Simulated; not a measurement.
# Calculated records

```cif
data_hfo2
_symmetry_space_group_name_H-M 'P2_1/c'
_symmetry_Int_Tables_number 14
_cell_length_a 5.1180
_cell_length_b 5.1857
_cell_length_c 5.2841
_cell_angle_alpha 90.000
_cell_angle_beta 99.352
_cell_angle_gamma 90.000
_cell_volume 138.38
loop_
_atom_site_label
_atom_site_type_symbol
_atom_site_symmetry_multiplicity
_atom_site_Wyckoff_symbol
_atom_site_fract_x
_atom_site_fract_y
_atom_site_fract_z
_atom_site_occupancy
Hf1 Hf 4 e 0.27550 0.03970 0.20800 1
O1 O 4 e 0.44870 0.75810 0.48010 1
O2 O 4 e 0.07420 0.33160 0.34670 1
_calc_subject 'HfO2 (P2_1/c): band gap by G0W0 on HSE06'
_calc_method 'G0W0 on HSE06, plane waves, PAW (and 1 further level or step)'
_calc_program 'unnamed code'
_calc_settings_of_one_run 'cutoff 420 eV, 4×4×4 k-mesh, default PAW, empty bands 758, screening cutoff 180 eV, screening contour deformation, QP bands (v4, c4)'
_calc_cost '2 runs, 7.6 min in all on 1 × NVIDIA H100 80GB HBM3 (shared by 6 runs) with 3 threads of AMD EPYC 7R13 (Zen 3), shared host (the runs of this entry)'
_calc_notes 'In doubt: masses and optical values from hybrid runs of this build are listed as unsure (in some of the runs), which bears on the screening that GW takes from such a start. The cell and positions come from the Crystallography Open Database and are kept as given unless a step says otherwise. Limits: no spin-orbit coupling.'
_calc_hse06_gap_over_mesh_and_listed_points '5.762 eV, from k = Γ to k = (-0.500, 0.000, 0.000)'
_calc_g0w0_hse06_gap_over_25_of_30_irreducible_mesh_points '6.377 eV, from k = Γ to k = (-0.500, 0.000, 0.000)'
_calc_gw_settings '4×4×4 mesh, 758 empty bands, screening to 180 eV'
_calc_known_limits 'finite bands, screening cutoff and k mesh; no spin-orbit coupling in G0W0'
```

[Paths, hosts, dates, memory and timing lines, banners, echoed tables and standing remarks are left out of the program output.]

[Logs are printed without paths, hosts, clocks, repeated set-up lines and the standing remarks that a program may print on its own settings, such as how far it seeks lower states.]

[Runs of the session that timed out or met a known fault of the program may be left out.]

[Cells called generated may have been cut or substituted from an entry of the Crystallography Open Database or the Materials Project.]

[Hosts, paths, dates, database ids (printed as entryN), source tags and the programs' standing remarks are cut or masked in the printed files.]
